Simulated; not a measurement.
# Na_Mg (0) in a 54-atom cell of MgO (Fm-3m)

One charge state (0) of a substitutional impurity in MgO (Fm-3m), run in a cell of 54 host atoms with 1 Mg taken out and 1 Na put in.

Calculated with an electronic-structure code; plane-wave PAW DFT, r2SCAN; relaxation and single points of a defect supercell.

### 1. Starting point

The cell holds 54 atoms: 26 Mg, 27 O and 1 Na. Cell: a = 8.925 Å, b = 8.925 Å, c = 8.925 Å, α = 60.0°, β = 60.0°, γ = 60.0°. It derives from MgO (space group Fm-3m). Nearest the centre at fractional (0.667, 0.667, 0.333): Na51 at 0.00 Å, O28 at 2.10 Å, O44 at 2.10 Å, O32 at 2.10 Å, O34 at 2.10 Å, O46 at 2.10 Å, O50 at 2.10 Å, Mg9 at 2.98 Å.

Screening for the image-charge correction: ε∞ = 3.24, ε0 = 10.37, from a response run on this crystal (DFPT, PBEsol) at that run's own cell.

The cell's shortest repeat is 8.9 Å.

Spin is on, and the cell's moment is fixed at 1 μB.

### 2. Geometry, r2SCAN

Random displacements of about 0.05 Å break the site symmetry at the start, so that the relaxation can reach a distorted minimum if there is one. Forces are taken at one point at (¼, ¼, ¼). The electron count is odd, so at least one spin is unpaired; this run locks the moment at 1 μB.

Contents of q0_M1.relax/input.yaml:

```yaml
crystal:
  lattice:
    - [0.0, 6.31124291, 6.31124291]
    - [6.31124291, 0.0, 6.31124291]
    - [6.31124291, 6.31124291, 0.0]
  atoms:
    - { symbol: Mg, position: [0.0, 0.0, 0.0] }
    - { symbol: O, position: [0.16666667, 0.16666667, 0.16666667] }
    - { symbol: Mg, position: [0.0, 0.0, 0.33333333] }
    - { symbol: O, position: [0.16666667, 0.16666667, 0.5] }
    - { symbol: Mg, position: [0.0, 0.0, 0.66666667] }
    - { symbol: O, position: [0.16666667, 0.16666667, 0.83333333] }
    - { symbol: Mg, position: [0.0, 0.33333333, 0.0] }
    - { symbol: O, position: [0.16666667, 0.5, 0.16666667] }
    - { symbol: Mg, position: [0.0, 0.33333333, 0.33333333] }
    - { symbol: O, position: [0.16666667, 0.5, 0.5] }
    - { symbol: Mg, position: [0.0, 0.33333333, 0.66666667] }
    - { symbol: O, position: [0.16666667, 0.5, 0.83333333] }
    - { symbol: Mg, position: [0.0, 0.66666667, 0.0] }
    - { symbol: O, position: [0.16666667, 0.83333333, 0.16666667] }
    - { symbol: Mg, position: [0.0, 0.66666667, 0.33333333] }
    - { symbol: O, position: [0.16666667, 0.83333333, 0.5] }
    - { symbol: Mg, position: [0.0, 0.66666667, 0.66666667] }
    - { symbol: O, position: [0.16666667, 0.83333333, 0.83333333] }
    - { symbol: Mg, position: [0.33333333, 0.0, 0.0] }
    - { symbol: O, position: [0.5, 0.16666667, 0.16666667] }
    - { symbol: Mg, position: [0.33333333, 0.0, 0.33333333] }
    - { symbol: O, position: [0.5, 0.16666667, 0.5] }
    - { symbol: Mg, position: [0.33333333, 0.0, 0.66666667] }
    - { symbol: O, position: [0.5, 0.16666667, 0.83333333] }
    - { symbol: Mg, position: [0.33333333, 0.33333333, 0.0] }
    - { symbol: O, position: [0.5, 0.5, 0.16666667] }
    - { symbol: Mg, position: [0.33333333, 0.33333333, 0.33333333] }
    - { symbol: O, position: [0.5, 0.5, 0.5] }
    - { symbol: Mg, position: [0.33333333, 0.33333333, 0.66666667] }
    - { symbol: O, position: [0.5, 0.5, 0.83333333] }
    - { symbol: Mg, position: [0.33333333, 0.66666667, 0.0] }
    - { symbol: O, position: [0.5, 0.83333333, 0.16666667] }
    - { symbol: Mg, position: [0.33333333, 0.66666667, 0.33333333] }
    - { symbol: O, position: [0.5, 0.83333333, 0.5] }
    - { symbol: Mg, position: [0.33333333, 0.66666667, 0.66666667] }
    - { symbol: O, position: [0.5, 0.83333333, 0.83333333] }
    - { symbol: Mg, position: [0.66666667, 0.0, 0.0] }
    - { symbol: O, position: [0.83333333, 0.16666667, 0.16666667] }
    - { symbol: Mg, position: [0.66666667, 0.0, 0.33333333] }
    - { symbol: O, position: [0.83333333, 0.16666667, 0.5] }
    - { symbol: Mg, position: [0.66666667, 0.0, 0.66666667] }
    - { symbol: O, position: [0.83333333, 0.16666667, 0.83333333] }
    - { symbol: Mg, position: [0.66666667, 0.33333333, 0.0] }
    - { symbol: O, position: [0.83333333, 0.5, 0.16666667] }
    - { symbol: Mg, position: [0.66666667, 0.33333333, 0.33333333] }
    - { symbol: O, position: [0.83333333, 0.5, 0.5] }
    - { symbol: Mg, position: [0.66666667, 0.33333333, 0.66666667] }
    - { symbol: O, position: [0.83333333, 0.5, 0.83333333] }
    - { symbol: Mg, position: [0.66666667, 0.66666667, 0.0] }
    - { symbol: O, position: [0.83333333, 0.83333333, 0.16666667] }
    - { symbol: Na, position: [0.66666667, 0.66666667, 0.33333333] }
    - { symbol: O, position: [0.83333333, 0.83333333, 0.5] }
    - { symbol: Mg, position: [0.66666667, 0.66666667, 0.66666667] }
    - { symbol: O, position: [0.83333333, 0.83333333, 0.83333333] }
  host:
    repeats: [3, 3, 3]
    atoms:
      - { symbol: Mg, position: [0.0, 0.0, 0.0] }
      - { symbol: O, position: [0.5, 0.5, 0.5] }
basis:
  ecutwfc: 500
  xc_grid: 2
hamiltonian:
  xc: r2scan
  pseudopotentials: { kind: paw, paw: { folder: soft_1 } }
kpoints:
  mp_grid: { grid: [1, 1, 1], shift: [0.25, 0.25, 0.25] }
magnetization:
  spin_polarized: true
  initial_magnetization: 1
  spin_locking: { lock_magnetization: hard }
scf:
  occupations: { method: fixed }
  max_iter: 100
output:
  forces: true
  charged_corrections:
    epsilon: 3.24
    static_epsilon: 10.37
    defect_position: [0.666667, 0.666667, 0.333333]
relax:
  f_tol: 0.02
  max_steps: 80
  random_displacement: { amplitude: 0.05, seed: 9255 }
checkpoint:
  write: "../q0_M1.relax.run"
  compress: false
  write_wavefunctions: true
  write_every: 100000
```

Command:

```console
> dft run input.yaml --threads 4 --pin off --max-ram 7536MiB --backend cpu --events-out ev --progress --plain --runs-dir out
```

Numbers of over 12 decimals in the logs are rounded to 6 here.

Log:

```text
[... repeated set-up lines and file paths are left out, and long positions are rounded to six places ...]
Warning: This run holds its total moment fixed (magnetization.spin_locking.lock_magnetization: hard) and mixes its density by anderson or broyden (scf.mixing.algorithm, typed or taken by auto). [...]
Engine: dft, x86_64-unknown-linux-gnu
Pseudopotentials: kind: paw
Pseudopotential: Mg, paw, valence charge 10, recommended cutoff 500 eV (meta_gga), soft_1/Mg.paw
Pseudopotential: O, paw, valence charge 6, recommended cutoff 500 eV (meta_gga), soft_1/O.paw
Pseudopotential: Na, paw, valence charge 9, recommended cutoff 500 eV (meta_gga), soft_1/Na.paw
Functional definition: r2SCAN
  parameter k0 = 0.174
  parameter k1 = 0.065
  parameter a1 = 4.9479
  exchange = r2scan_x(k0 = k0, k1 = k1, a1 = a1)
  correlation = r2scan_c
Crystal: 54 atoms, lattice volume = 502.776 Å³
Basis set: ecut = 500 eV, 12675 PW (Γ), exchange–correlation on 144×144×144 points (8 copies of the dense FFT grid, shifted against one another)
Bands: 270, of which v1, the nominal top of the filled ones, is band 216 counted from 1 (215 counted from 0)
Symmetry: 1 space group operations
k-points: 1
Non-local potential: Mg, projectors of the file, l = 0: 3, l = 1: 2, l = 2: 1
Non-local potential: O, projectors of the file, l = 0: 2, l = 1: 2, l = 2: 1
Non-local potential: Na, projectors of the file, l = 0: 3, l = 1: 2, l = 2: 1
PAW form: soft (Blöchl's): semilocal exchange-correlation on the pseudo side does not see the compensation charge
PAW frozen core: Mg, regenerated for the run's functional (the file was generated under x = pbe(κ = 0.804, μ = 0.219515), c = pbe(β = 0.066725))
PAW frozen core: O, regenerated for the run's functional (the file was generated under x = pbe(κ = 0.804, μ = 0.219515), c = pbe(β = 0.066725))
PAW frozen core: Na, regenerated for the run's functional (the file was generated under x = pbe(κ = 0.804, μ = 0.219515), c = pbe(β = 0.066725))
PAW one-centre angular grid: Mg, 302 points (default); XC on 224 Gauss nodes
PAW one-centre angular grid: O, 302 points (default); XC on 160 Gauss nodes
PAW one-centre angular grid: Na, 302 points (default); XC on 317 of its mesh's 2451 points in the sphere
Initial density: superposition of atomic densities (chi_scale 0.1, normalization cell, long waves kept (reshape's long-wave potential 0.03 eV rms))
Starting moments: Σ|m| = 1 μB on 54 of 54 sites
Initial wavefunctions: pseudopotential atomic-orbital guess
Functional: x = r2scan, c = r2scan; τ floored in thin density (d = 2e-4 eV/Å³)
SCF iter   1: F=—  HF=-66999.341955 eV  |F-HF|=—  |Δ(HF+E_count)|=         —  Δρ=4.24e-2 (↑3.89e-2 ↓4.24e-2)  dr2=1.88e1  dr2_τ=4.56e-1  dr2_m=5.67e-2  M=1.000 μB ∫|m|=1.036 μB  β_m=1.20  ethr=3.10e-3  ⟨swp⟩=5.0  Hψ=1534  notcnv=0  defer=104
preconditioner: auto → Resta (q_TF=auto, 2.659 Å⁻¹)  ε∞=3.0  [insulator: Δε(μ)=0.006 eV  Ē_g=17.059 eV  n_scr=168 (ndim 8)  ℏωp=24.3 eV  f_vac=0.000  ε∞_Penn≈3.0]
spin=Collinear: Resta preconditioning applied to the charge; magnetization (m = ρ↑ − ρ↓) channel mixes plain (no charge-response kernel on spin).
SCF iter   2: F=—  HF=-67004.753351 eV  |F-HF|=—  |Δ(HF+E_count)|=    5.41e0  Δρ=2.85e-2 (↑2.85e-2 ↓2.81e-2)  dr2=9.41e0  dr2_τ=9.33e-2  dr2_m=2.80e-2  M=1.000 μB ∫|m|=1.175 μB  β_m=1.20  ethr=3.10e-3  ⟨swp⟩=2.0  Hψ=801  notcnv=0  defer=105  κ⁻¹=1.0e0(r=1)
SCF iter   3: F=—  HF=-67008.193374 eV  |F-HF|=—  |Δ(HF+E_count)|=    3.44e0  Δρ=1.20e-2 (↑1.12e-2 ↓1.20e-2)  dr2=1.69e0  dr2_τ=2.97e-2  dr2_m=2.77e-2  M=1.000 μB ∫|m|=1.220 μB  β_m=1.20  ethr=2.18e-3  ⟨swp⟩=2.0  Hψ=835  notcnv=0  defer=100  κ⁻¹=1.5e-1(r=2)
SCF iter   4: F=—  HF=-67009.465220 eV  |F-HF|=—  |Δ(HF+E_count)|=    1.27e0  Δρ=6.28e-3 (↑4.97e-3 ↓6.28e-3)  dr2=3.02e-1  dr2_τ=6.39e-3  dr2_m=1.62e-2  M=1.000 μB ∫|m|=1.193 μB  β_m=1.20  ethr=3.93e-4  ⟨swp⟩=2.5  Hψ=860  notcnv=0  defer=105  κ⁻¹=3.5e-2(r=3)
SCF iter   5: F=—  HF=-67009.599588 eV  |F-HF|=—  |Δ(HF+E_count)|=   1.34e-1  Δρ=4.74e-3 (↑3.67e-3 ↓4.74e-3)  dr2=1.56e-1  dr2_τ=2.70e-3  dr2_m=8.20e-3  M=1.000 μB ∫|m|=1.189 μB  β_m=1.20  ethr=7.02e-5  ⟨swp⟩=2.0  Hψ=686  notcnv=0  defer=105  κ⁻¹=1.5e-2(r=4)
SCF iter   6: F=—  HF=-67009.634911 eV  |F-HF|=—  |Δ(HF+E_count)|=   3.53e-2  Δρ=3.11e-3 (↑2.75e-3 ↓3.11e-3)  dr2=7.63e-2  dr2_τ=1.07e-3  dr2_m=9.42e-4  M=1.000 μB ∫|m|=1.184 μB  β_m=1.20  ethr=3.61e-5  ⟨swp⟩=2.0  Hψ=626  notcnv=0  defer=105  κ⁻¹=4.3e-3(r=5)
SCF iter   7: F=—  HF=-67009.664140 eV  |F-HF|=—  |Δ(HF+E_count)|=   2.92e-2  Δρ=2.93e-3 (↑1.52e-3 ↓2.93e-3)  dr2=6.86e-2  dr2_τ=1.22e-3  dr2_m=7.81e-3  M=1.000 μB ∫|m|=1.178 μB  β_m=1.20  ethr=1.77e-5  ⟨swp⟩=2.5  Hψ=831  notcnv=0  defer=105  κ⁻¹=1.2e-3(r=6)
SCF iter   8: F=—  HF=-67009.664496 eV  |F-HF|=—  |Δ(HF+E_count)|=   3.55e-4  Δρ=1.25e-3 (↑1.25e-3 ↓1.10e-3)  dr2=1.32e-2  dr2_τ=2.04e-4  dr2_m=3.95e-4  M=1.000 μB ∫|m|=1.176 μB  β_m=1.20  ethr=1.59e-5  ⟨swp⟩=2.0  Hψ=537  notcnv=0  defer=105  κ⁻¹=9.4e-4(r=7)
SCF iter   9: F=—  HF=-67009.671213 eV  |F-HF|=—  |Δ(HF+E_count)|=   6.72e-3  Δρ=1.61e-3 (↑4.82e-4 ↓1.61e-3)  dr2=1.93e-2  dr2_τ=3.64e-4  dr2_m=2.72e-3  M=1.000 μB ∫|m|=1.172 μB  β_m=1.20  ethr=3.07e-6  ⟨swp⟩=2.0  Hψ=626  notcnv=0  defer=105  κ⁻¹=2.4e-4(r=8)
SCF iter  10: F=—  HF=-67009.671425 eV  |F-HF|=—  |Δ(HF+E_count)|=   2.12e-4  Δρ=2.54e-4 (↑2.54e-4 ↓2.37e-4)  dr2=5.40e-4  dr2_τ=1.58e-5  dr2_m=4.43e-5  M=1.000 μB ∫|m|=1.170 μB  β_m=1.20  ethr=3.07e-6  ⟨swp⟩=2.0  Hψ=548  notcnv=0  defer=105  κ⁻¹=2.2e-4(r=8)
SCF iter  11: F=—  HF=-67009.672539 eV  |F-HF|=—  |Δ(HF+E_count)|=   1.11e-3  Δρ=1.56e-4 (↑1.26e-4 ↓1.56e-4)  dr2=2.21e-4  dr2_τ=5.68e-6  dr2_m=1.17e-5  M=1.000 μB ∫|m|=1.169 μB  β_m=1.20  ethr=1.25e-7  ⟨swp⟩=2.0  Hψ=920  notcnv=0  defer=100  κ⁻¹=1.2e-4(r=8)
SCF iter  12: F=—  HF=-67009.672672 eV  |F-HF|=—  |Δ(HF+E_count)|=   1.34e-4  Δρ=8.64e-5 (↑8.56e-5 ↓8.64e-5)  dr2=6.51e-5  dr2_τ=2.27e-6  dr2_m=3.53e-6  M=1.000 μB ∫|m|=1.170 μB  β_m=1.20  ethr=5.12e-8  ⟨swp⟩=2.0  Hψ=826  notcnv=0  defer=101  κ⁻¹=2.6e-4(r=8)
SCF iter  13: F=—  HF=-67009.672735 eV  |F-HF|=—  |Δ(HF+E_count)|=   6.31e-5  Δρ=5.94e-5 (↑5.40e-5 ↓5.94e-5)  dr2=3.18e-5  dr2_τ=7.73e-7  dr2_m=7.28e-7  M=1.000 μB ∫|m|=1.170 μB  β_m=1.20  ethr=1.51e-8  ⟨swp⟩=2.0  Hψ=825  notcnv=0  defer=103  κ⁻¹=4.5e-5(r=8)
SCF iter  14: F=—  HF=-67009.672762 eV  |F-HF|=—  |Δ(HF+E_count)|=   2.69e-5  Δρ=3.80e-5 (↑2.25e-5 ↓3.80e-5)  dr2=8.51e-6  dr2_τ=2.53e-7  dr2_m=1.21e-6  M=1.000 μB ∫|m|=1.169 μB  β_m=1.20  ethr=2.32e-9  ⟨swp⟩=2.0  Hψ=1804  notcnv=0  κ⁻¹=2.1e-5(r=8)
SCF iter  15: F=—  HF=-67009.672765 eV  |F-HF|=—  |Δ(HF+E_count)|=   2.28e-6  Δρ=2.32e-5 (↑1.48e-5 ↓2.32e-5)  dr2=3.13e-6  dr2_τ=4.49e-8  dr2_m=1.90e-7  M=1.000 μB ∫|m|=1.169 μB  β_m=1.20  ethr=1.97e-9  ⟨swp⟩=3.0  Hψ=1150  notcnv=0  κ⁻¹=8.8e-6(r=8)
SCF iter  16: F=—  HF=-67009.672765 eV  |F-HF|=—  |Δ(HF+E_count)|=   7.79e-7  Δρ=1.71e-5 (↑1.02e-5 ↓1.71e-5)  dr2=1.78e-6  dr2_τ=2.18e-8  dr2_m=1.17e-7  M=1.000 μB ∫|m|=1.169 μB  β_m=1.20  ethr=7.25e-10  ⟨swp⟩=3.0  Hψ=1251  notcnv=0  κ⁻¹=7.0e-6(r=8)
SCF iter  17: F=-67009.672766 eV  HF=-67009.672766 eV  |F-HF|=1.28e-7  |Δ(HF+E_count)|=   6.14e-7  Δρ=8.78e-6 (↑6.52e-6 ↓8.78e-6)  dr2=5.83e-7  dr2_τ=5.60e-9  dr2_m=1.33e-8  M=1.000 μB ∫|m|=1.169 μB  ethr=4.14e-10  ⟨swp⟩=3.0  Hψ=1092  notcnv=0
SCF 1 converged in 17 iterations: F = -67009.672766 eV  dr2 = 5.83e-7
  greatest PAW one-centre occupation: 1.002 electrons in one spin orbital (limit 2), on the Na atom at site 50 (counted from 0), in its partial waves of l = 0
relax step   1: F+E_penalty+E_count = -67009.67276607 eV  Δ(F+E_penalty+E_count) = +0.000e0 eV  max|allowed force component| = 2.612e0 eV/Å  Δτ_max = 0.0000 Å  (17 SCF iters, dr2 threshold 1.00e-5 eV, accepted)
[... the SCF cycles and remarks between the steps are left out from here to the last step ...]
relax step   2: F+E_penalty+E_count = -67010.64636153 eV  Δ(F+E_penalty+E_count) = -9.736e-1 eV  max|allowed force component| = 1.253e0 eV/Å  Δτ_max = 0.0810 Å  (10 SCF iters, dr2 threshold 1.00e-4 eV, accepted)
relax step   3: F+E_penalty+E_count = -67011.03941066 eV  Δ(F+E_penalty+E_count) = -3.930e-1 eV  max|allowed force component| = 1.606e-1 eV/Å  Δτ_max = 0.0784 Å  (10 SCF iters, dr2 threshold 9.82e-5 eV, accepted)
relax step   4: F+E_penalty+E_count = -67011.04220992 eV  Δ(F+E_penalty+E_count) = -2.799e-3 eV  max|allowed force component| = 9.732e-2 eV/Å  Δτ_max = 0.0128 Å  (13 SCF iters, dr2 threshold 1.61e-6 eV, accepted)
relax step   5: F+E_penalty+E_count = -67011.04396225 eV  Δ(F+E_penalty+E_count) = -1.752e-3 eV  max|allowed force component| = 5.492e-3 eV/Å  Δτ_max = 0.0045 Å  (12 SCF iters, dr2 threshold 5.92e-7 eV, accepted)
iter 1 solved again at ethr=3.46e-12 eV; its pass at ethr=3.10e-3 eV (dr2=1.49e-8 eV) is discarded
SCF iter   1: F=—  HF=-67011.043962 eV  |F-HF|=—  |Δ(HF+E_count)|=         —  Δρ=1.29e-6 (↑1.14e-6 ↓1.29e-6)  dr2=1.48e-8  dr2_τ=2.89e-10  dr2_m=7.22e-10  M=1.000 μB ∫|m|=1.181 μB  β_m=1.20  ethr=3.46e-12  ⟨swp⟩=1.0  Hψ=1312  notcnv=0  defer=93
SCF iter   2: F=-67011.043962 eV  HF=-67011.043962 eV  |F-HF|=3.71e-9  |Δ(HF+E_count)|=   2.59e-9  Δρ=7.81e-7 (↑7.79e-7 ↓7.81e-7)  dr2=5.50e-9  dr2_τ=1.07e-10  dr2_m=7.32e-11  M=1.000 μB ∫|m|=1.181 μB  ethr=3.44e-12  ⟨swp⟩=1.0  Hψ=1086  notcnv=0
SCF 6 converged in 2 iterations: F = -67011.043962 eV  dr2 = 5.50e-9
relax step   6: F+E_penalty+E_count = -67011.04396225 eV  Δ(F+E_penalty+E_count) = -3.987e-9 eV  max|allowed force component| = 5.491e-3 eV/Å  Δτ_max = 0.0000 Å  (2 SCF iters, accepted)
NSCF: frozen V_eff on 1 k-points
the band table was solved once a step of the walk had ended and its energy, with any forces and stress, was formed, with the checks that follow a solve (2224 applications of the Hamiltonian). They found nothing against the state; [...]
iter 1 solved again at ethr=1.28e-12 eV; its pass at ethr=3.10e-3 eV (dr2=5.50e-9 eV) is discarded
SCF iter   1: F=—  HF=-67011.043962 eV  |F-HF|=—  |Δ(HF+E_count)|=         —  Δρ=7.80e-7 (↑7.79e-7 ↓7.80e-7)  dr2=5.49e-9  dr2_τ=1.07e-10  dr2_m=7.42e-11  M=1.000 μB ∫|m|=1.181 μB  β_m=1.20  ethr=1.28e-12  ⟨swp⟩=3.0  Hψ=2071  notcnv=0
SCF iter   2: F=-67011.043962 eV  HF=-67011.043962 eV  |F-HF|=2.12e-9  |Δ(HF+E_count)|=   1.99e-9  Δρ=5.96e-7 (↑5.72e-7 ↓5.96e-7)  dr2=3.19e-9  dr2_τ=5.86e-11  dr2_m=5.28e-11  M=1.000 μB ∫|m|=1.181 μB  ethr=1.27e-12  ⟨swp⟩=2.0  Hψ=931  notcnv=0
SCF 7 converged in 2 iterations: F = -67011.043962 eV  dr2 = 3.19e-9
NSCF: frozen V_eff on 1 k-points
the band table was solved once a step of the walk had ended and its energy, with any forces and stress, was formed, with the checks that follow a solve (1554 applications of the Hamiltonian). They found nothing against the state; [...]
SCF converged after 2 iterations
Stability not checked: this state was not tested for a lower state beside it, because the mixer in use, unlike msr1, does not test its closes by its own steps (another_mixer; see scf.mixing.algorithm and scf.lower_state_search)
Magnetization: 1.0000 μB (216.0000 up, 215.0000 down)
Absolute magnetization: 1.1809 μB (∫|ρ↑−ρ↓|, with the PAW one-centre terms)
Spin contamination: 0.0011 ħ² per cell (⟨S²⟩ above its minimum at these occupations)
Per-site moments (μB) at R_I (Å): [(-5.539278680226689e-5, 0.831103), (0.023576, 0.866056), (-0.0002345, 0.866754), [... 51 left out ...]
Free energy (F): -67011.043962 eV
Harris-Foulkes:  -67011.043962 eV  (|F-HF|=2.12e-9)
Internal energy: -67011.043962 eV  (E = F + TS)
E sigma→0 (E₀):  -67011.043962 eV
Fermi energy:    7.621185 (↑ 7.579955, ↓ 7.621185) eV
--- Per-component energies (eV) ---
  E_band       = -8320.678248
  E_kinetic    = 6646.758838
  E_local      = -45555.008392  (includes V_loc(G=0)·N_el)
  E_nonlocal   = 6747.549601
  E_hartree    = 15141.292625
  E_xc         = -2673.363983
  E_vxc        = -3852.875204  (∫ρ·V_xc dr)
  E_paw        = -12661.937759  (= ΣΔE_a)
  E_vpaw       = -2836.899914  (= ΣTr[D̂ρ^β])
  E_aug_tail   = 0.007641  (compensation charges beyond the density's cutoff)
  E_vtau       = 247.204070  (kinetic-family band-sum trace: ∫τ·v_τ [+ j·A + Jᵃ·Aᵃ] dr)
  E_ewald      = -34654.772444
  E_core_change = -1.570087  (= ΣΔE_core)
  E_smearing   = -0.000000  (= −TS)
  E_closure    = -0.000000  (closes the sum)
  Σ components = -67011.043962   (vs F -67011.043962, Δ=0.00e0)
--- Forces (eV/Å), atoms counted from 1 ---
  atom   1  Mg    -0.00219156     0.00031223    -0.00177352
  atom   2  O     -0.00158308    -0.00403600    -0.00006605
  [... 25 atoms left out ...]
  atom  28  O      0.00305095    -0.00103485    -0.00156167
  [... 3 atoms left out ...]
  atom  32  O      0.00283789    -0.00082650    -0.00058065
  [... 1 atom left out ...]
  atom  34  O     -0.00036100    -0.00346658    -0.00054969
  atom  35  Mg     0.00232242     0.00088216    -0.00042679
  [... 8 atoms left out ...]
  atom  44  O      0.00148661     0.00225966    -0.00088285
  [... 1 atom left out ...]
  atom  46  O     -0.00084955     0.00074823    -0.00065393
  atom  47  Mg     0.00326481    -0.00013468    -0.00082448
  [... 2 atoms left out ...]
  atom  50  O      0.00178115     0.00039844    -0.00011046
  atom  51  Na    -0.00279178    -0.00287752    -0.00077250
  [... 1 atom left out ...]
  atom  53  Mg     0.00056546     0.00322411    -0.00273619
  [... 1 atom left out ...]
  max |Σ_I F_I| component: 3.76e-2 eV/Å
--- Band table (eV) ---
  k-point 0 ↑: bands = ["-67.4009", "-67.4006", "-67.3967", "-67.3965", [... 262 left out ...] "21.1753", "21.3326", "21.4273", "21.4629"]
  k-point 0 ↓: bands = ["-67.4012", "-67.4010", "-67.3971", "-67.3968", [... 262 left out ...] "21.2058", "21.3533", "21.4481", "21.4893"]
--- Relaxed structure (6 steps of the walk, 6 accepted, 0 SCFs on fresh bases) ---
  F+E_penalty+E_count = -67011.04396225 eV   max|allowed force component| = 5.491e-3 eV/Å
  atoms:
    - { symbol: Mg, position: [-1.6915281189895312e-5, 0.001192, 0.000101] }
    - { symbol: O, position: [0.165712, 0.166686, 0.167370] }
    [... 25 atoms left out ...]
    - { symbol: O, position: [0.490906, 0.491879, 0.508828] }
    [... 3 atoms left out ...]
    - { symbol: O, position: [0.490966, 0.841517, 0.158784] }
    [... 1 atom left out ...]
    - { symbol: O, position: [0.490789, 0.841340, 0.508901] }
    - { symbol: Mg, position: [0.334477, 0.666748, 0.665016] }
    [... 8 atoms left out ...]
    - { symbol: O, position: [0.840622, 0.491958, 0.158763] }
    [... 1 atom left out ...]
    - { symbol: O, position: [0.840464, 0.491778, 0.508844] }
    - { symbol: Mg, position: [0.665881, 0.335329, 0.665085] }
    [... 2 atoms left out ...]
    - { symbol: O, position: [0.840547, 0.841393, 0.158783] }
    - { symbol: Na, position: [0.665677, 0.666669, 0.333881] }
    [... 1 atom left out ...]
    - { symbol: Mg, position: [0.665748, 0.666719, 0.665040] }
    [... 1 atom left out ...]
```

Elapsed: 2.3 min, on 4 threads of Intel Xeon Platinum 8375C at 2.90GHz (Ice Lake), shared host; peak memory 2.5 GiB.

Step by step:

```csv
step,energy less that of the first step (eV),largest force component (eV/Å)
1,0.0000,2.6125
2,-0.9736,1.2535
3,-1.3666,0.1606
4,-1.3694,0.0973
5,-1.3712,0.0055
6,-1.3712,0.0055
```

The atoms that moved most (Å, from the sites as typed, ahead of the random displacement, the mean shift of all atoms taken out):

```
atom      dx      dy      dz  length
 O32  -0.001  -0.104   0.001   0.104
 O46   0.001   0.104  -0.001   0.104
 O34   0.104   0.001  -0.001   0.104
 O44  -0.104  -0.001   0.001   0.104
 O50  -0.002  -0.001   0.103   0.103
 O28   0.001   0.001  -0.102   0.103
Mg13   0.013   0.000  -0.014   0.019
Mg35  -0.013   0.000   0.014   0.019
```

The largest force component ends at 0.0055 eV/Å, within the tolerance of 0.02 eV/Å. The energy fell by 1.37 eV, counted from the randomly displaced start.

Neighbours of Na51 at the end:

```
atom  distance (Å)
 O28         2.206
 O50         2.206
 O34         2.207
 O46         2.207
 O32         2.208
 O44         2.208
Mg35         2.956
Mg53         2.956
Mg13         2.956
Mg47         2.957
Mg49         2.957
Mg37         2.957
Mg21         2.960
 Mg9         2.960
Mg15         2.962
Mg33         2.963
```

[end of part 1 of 2]

[Logs are printed without paths, hosts, clocks, repeated set-up lines and the standing remarks that a program may print on its own settings, such as how far it seeks lower states.]

[Hosts, paths, dates, database ids (printed as entryN), source tags and the programs' standing remarks are cut or masked in the printed files.]

[A defect's name tells the site on which it was built; relaxed atoms can leave that site.]

[For some hosts the program warned that the k-mesh of the response run may be too coarse for force constants and the static dielectric constant; such warnings are not shown here.]
